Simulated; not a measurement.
# ZrSe2 (P-3m1): phonons and vibrational spectra, part 2 of 2

Task: relax ZrSe2 (P-3m1), then find its harmonic phonons.

DFT PBEsol, scalar-relativistic, plane waves, PAW.

So far: Starting point; Relaxation; Tight relaxation. The relaxed cell has a = 3.729, c = 6.140 Å (conventional setting).

The database entry behind the starting cell differs from later determinations by our own check (c about 0.8 % long), so it need not match the best structure at ambient conditions.

### 3. Tight relaxation (continued)

Little changed from the start: no atom moved by 0.005 Å and no cell edge by 0.1 %.

This step gave:

```yaml
pressure: 0.001956 GPa
gap_on_the_k_mesh: 0.08997 eV
```

The largest force component left is 0.52 meV/Å and the pressure is 0.002 GPa, within the tolerances set. The cell now holds 24.65 Å³/atom.

### 4. Linear response at the zone centre

The zone centre is the only wavevector solved here; it holds the modes that light can see, as far as symmetry allows. No field response is asked.

Input file input.yaml:

```yaml
crystal:
  lattice:
    - [3.7292439889, 0.0, 0.0]
    - [-1.8646219944, 3.2296200313, 0.0]
    - [0.0, 0.0, 6.139606515]
  atoms:
    - { symbol: Zr, position: [0.0, 0.0, 0.0] }
    - { symbol: Se, position: [0.3333333333, 0.6666666667, 0.2585630413] }
    - { symbol: Se, position: [0.6666666667, 0.3333333333, 0.7414369587] }
kpoints:
  mp_grid: { grid: [12, 12, 6] }
hamiltonian:
  xc: pbesol
scf:
  occupations: { method: gaussian, width: 0.02 }
output:
  eigenvalues: true
phonons:
  method: dfpt
```

The run is started by

```sh
> dft run input.yaml --threads 4 --pin off --max-ram 14336MiB --backend cpu --events-out ev --progress --plain --runs-dir out
```

Numbers of over 12 decimals in the logs are rounded to 6 here.

The program printed:

```text
[...]
Crystal: 3 atoms, lattice volume = 73.946 Å³
Basis set: ecut = 420 eV, 1449 PW (Γ), exchange–correlation on 50×50×90 points (8 copies of the dense FFT grid, shifted against one another)
Bands: 27, of which v1, the nominal top of the filled ones, is band 22 counted from 1 (21 counted from 0)
Symmetry: 12 space group operations
k-points: 242 of 864 (irreducible under 2 space group operations, time reversal used)
[...]
SCF iter   1: F=—  HF=-14981.085916 eV  |F-HF|=—  |Δ(HF+E_count)|=         —  Δρ=2.35e-3  dr2=4.71e-3  ethr=1.77e-3  ⟨swp⟩=6.1  Hψ=25412  notcnv=0
[...]
SCF iter  10: F=-14981.084970 eV  HF=-14981.084970 eV  |F-HF|=7.28e-12  |Δ(HF+E_count)|=  4.73e-11  Δρ=4.26e-8  dr2=1.62e-12  ethr=1.00e-12  ⟨swp⟩=8.2  Hψ=30197  notcnv=0
SCF 1 converged in 10 iterations: F = -14981.084970 eV  dr2 = 1.62e-12
[...]
DFPT response loops at Γ: preconditioner auto → Kerker (q_TF=auto, 2.502 Å⁻¹) (partly filled bands, converged f_vac=0.035); β = 1.00, the filter's whole step (`scf.mixing.beta` (0.50) is not read by the response loops under this deck's `scf.mixing.preconditioner`; to damp them name `kerker` or `kerker_dos`, under which they read `scf.mixing.beta`, and type it under 1.00, their step now; both keys bind the ground state too); Broyden in place of MSR1
SCF converged after 10 iterations
Free energy (F): -14981.084970 eV
[...]
Internal energy: -14981.084970 eV  (E = F + TS)
E sigma→0 (E₀):  -14981.084970 eV
Entropy (-TS):   -0.000000 eV (-0.000 meV/atom)
Fermi energy:    9.354614 eV
[...]
--- Band table (eV; the first three rows and the last of 242) ---
  k-point 0: bands = [... 18 lower, 6.6333, 9.2785, 9.3105, 9.3105, 10.3276, 10.3276, 10.6255, 13.5112, ... 1 higher]
  k-point 1: bands = [... 18 lower, 6.6480, 8.6414, 9.2554, 9.2554, 10.3195, 10.3195, 10.8865, 13.6257, ... 1 higher]
  k-point 2: bands = [... 18 lower, 6.6784, 7.5702, 9.1487, 9.1487, 10.3028, 10.3028, 11.0952, 13.8643, ... 1 higher]
  k-point 241: bands = [... 18 lower, 6.6299, 6.6716, 7.1629, 7.5724, 10.8245, 10.9827, 12.1421, 13.4698, ... 1 higher]
--- Phonons (Γ-DFPT): 4 representative perturbations + reference, on 242 of 864 k-points (Σ response iterations 12) ---
  k mesh reduced under 2 symmetry operations, with k and −k counted as one. Each operation leaves every solved perturbation unchanged. A smaller set is not used because it would not reduce the number of displacements times k-points to solve
  ASR residual: 3.102e-5 → 0.000e0 eV/Å²; symmetrization residual: 2.270e-5 eV/Å²
  ASR residual per site (eV/Å²): 3.10e-5 1.36e-5 1.36e-5
  Γ frequencies (cm⁻¹): 0.00 0.00 0.00 106.58 106.58 144.03 144.03 189.82 246.59
  non-analytic LO–TO correction: not included (Born effective charges unavailable; polar crystals: no LO–TO splitting at Γ)
```

Elapsed: 52 s, on 4 threads of Arm Neoverse V2, shared host; peak memory 1.8 GiB; 3.2 min of CPU time.

The column dr2 measures how far the density is from self-consistency, as an energy; F and HF (Harris–Foulkes) agree once it is small.

Numbers from this step:

| Property | Result |
| --- | --- |
| sum-rule residual before enforcement | 3.10e-5 eV/Å² |
| point group | -3m |
| highest optical mode at the zone centre (no LO-TO term) | 246.6 cm⁻¹ |
| lowest optical zone-centre mode | 106.6 cm⁻¹ |

Without the LO-TO term. Patterns of degenerate modes are one choice out of their space. The modes at Γ (shares of kinetic energy by element, %):

| mode | frequency (cm⁻¹) | symmetry | Zr % | Se % |
| --- | --- | --- | --- | --- |
| 1 | 0.0 | acoustic | 37 | 63 |
| 2 | 0.0 | acoustic | 37 | 63 |
| 3 | 0.0 | acoustic | 37 | 63 |
| 4 | 106.6 | Eu | 63 | 37 |
| 5 | 106.6 | Eu | 63 | 37 |
| 6 | 144.0 | Eg | 0 | 100 |
| 7 | 144.0 | Eg | 0 | 100 |
| 8 | 189.8 | A1g | 0 | 100 |
| 9 | 246.6 | A2u | 63 | 37 |

Displacements in mode 5 (106.6 cm⁻¹), the largest set to 1:
```
Zr1  0.00  1.00  0.00
Se2  0.00 -0.58  0.00
Se3  0.00 -0.58  0.00
```

Displacements in mode 7 (144.0 cm⁻¹), the largest set to 1:
```
Zr1  0.00  0.00  0.00
Se2 -0.56  1.00  0.00
Se3  0.56 -1.00  0.00
```

Before it was imposed, the acoustic sum rule was missed by 3.1e-5 eV/Å². Small misses are needed for a sound result but don't prove that mesh and cutoff are converged. The lowest optical mode is real, 107 cm⁻¹.

### 5. Results

```yaml
space_group_after_relaxation_within_0p01_a: P-3m1
volume_per_atom: 24.6 Å³
gap_on_the_k_mesh: 0.0900 eV
highest_optical_mode_at_the_zone_centre_no_lo_to_term: 247 cm⁻¹
lowest_optical_zone_centre_mode: 107 cm⁻¹
imaginary_modes_at_gamma_the_only_wavevector_solved: none
```

**Reading.** The structure is stable against zone-centre distortions, since no mode there is imaginary; other wavevectors were not solved, so zone-boundary instabilities are untested. Without the field, the optical modes at Γ span 107 to 247 cm⁻¹. No dispersion was computed. These are harmonic frequencies at zero temperature: anharmonic shifts, linewidths and thermal expansion are left out.

Computed beside measured:

| quantity | measured | PBEsol, PAW |
| --- | --- | --- |
| band gap (gap on the k-mesh) (eV) | 1.2 | 0.09 (-1.11 eV) |
| Raman mode, Eg, in-plane (cm⁻¹) | 147 | 144 (-2.0 %) |
| Raman mode, A1g, out-of-plane (cm⁻¹) | 194 | 190 (-2.2 %) |

Measured values from arxiv:2210.12074 (2022) and arxiv:2307.05595 (2023).

Verdict: The band gap is off by -1.11 eV. Local and semilocal functionals usually give gaps below the measured ones. The computed gap is read on a k-mesh, which can miss the band edges. Zero-point and thermal motion shift the measured gap. The Raman mode is off by -2.0 %: good agreement. The Raman mode is off by -2.2 %: good agreement. The grades are ours: good and fair within 3 and 7 % for the Raman mode. For Raman mode the calculation has a static lattice, without zero-point motion or thermal expansion.

[Logs are printed without paths, hosts, clocks, repeated set-up lines and the standing remarks that a program may print on its own settings, such as how far it seeks lower states.]

[Hosts, paths, dates, database ids (printed as entryN), source tags and the programs' standing remarks are cut or masked in the printed files.]
